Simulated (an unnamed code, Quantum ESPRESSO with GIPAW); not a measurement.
# From a shielding tensor to span, skew and asymmetry: 13C in NaCSN

A GIPAW calculation (PBEsol, plane-wave PAW, Quantum ESPRESSO with GIPAW in a patched development version; no macroscopic shape term) gives this shielding tensor, in ppm and Cartesian axes, for one C site of NaCSN (atom 13; CNS; site symmetry m):

```
     11.46        0.00     -171.54
      0.00     -101.98        0.00
   -171.47        0.00      146.47
```

The cell is the Pnma form of a database entry, atoms relaxed, static and at 0 K.

Shifts follow from reference lines fitted to measured solids with this functional and these files. 13C: δ = (162.2 − σ), zero at TMS, fitted to 6 measured values, from C, KHCO3, Li2CO3, MgCO3, Na2CO3 and SiC, with a scatter of 0.77 ppm r.m.s., on σ without the shape term. Kinds of site that fitted badly were split off after the misses were seen, so the scatter is that of the points kept.

**Task.** Find the isotropic shielding, the principal values, span and skew, and the reduced anisotropy and asymmetry, and turn them into shifts.

1. The isotropic value is a third of the trace: (11.46 − 101.98 + 146.47) / 3 = 18.6 ppm.

2. Line positions depend to first order on the symmetric part alone, (σ + σᵀ)/2, which here differs from the tensor by rounding at most. Less the isotropic value it is

```
     -7.19        0.00     -171.50
      0.00     -120.63        0.00
   -171.50        0.00      127.82
```

3. For this traceless matrix D, let p = tr(D²)/6 = 14962 and q = det(D)/2 = 1829534. With φ = arccos(q / p^(3/2)) / 3 = 0.46°, the eigenvalues are 2√p cos(φ + 120°·m): 244.6, -120.6 and -124.0. So σ11 = -105.3, σ22 = -102.0 and σ33 = 263.3 ppm.

4. Span Ω = σ33 − σ11 = 368.6 ppm. Skew κ = 3(σ_iso − σ22)/Ω = 0.98.

5. In the Haeberlen order, zz is the value farthest from σ_iso (263.3), yy the nearest (-102.0). The reduced anisotropy is σ_zz − σ_iso = 244.6 ppm and η = (σ_yy − σ_xx)/(σ_zz − σ_iso) = 0.01.

6. On the shift scale δ = (162.2 − σ): δ_iso = 143.6 ppm, δ11 = 267.6, δ22 = 264.2, δ33 = -101.0 ppm. From the shielding alone, a static powder pattern of a rigid site has its edges at δ11 and δ33 and its peak at δ22. The line's scatter, 0.77 ppm, is the least error to expect on δ_iso.

Wall times in the study that this comes from, which may hold more runs than are used here (PBEsol, NaCSN, 16 atoms, k-mesh 2×5×3, cutoff 75 Ry), all on 4 MPI ranks of Arm Neoverse V1, shared host:

| program | run | wall time |
| --- | --- | --- |
| Quantum ESPRESSO | SCF | 4.5 min |
| Quantum ESPRESSO's gipaw.x | NMR shieldings | 52 min |

Each time is that of one step. Some steps read the files of earlier runs, which need not all be listed here.

[Banner, clock, file and message-heading lines were taken out of the pw.x and gipaw.x logs.]

[Logs are printed without paths, hosts, clocks, repeated set-up lines and the standing remarks that a program may print on its own settings, such as how far it seeks lower states.]

[Hosts, paths, dates, database ids (printed as entryN), source tags and the programs' standing remarks are cut or masked in the printed files.]

[This study's Quantum ESPRESSO runs used a patched development version (8.0dev).]
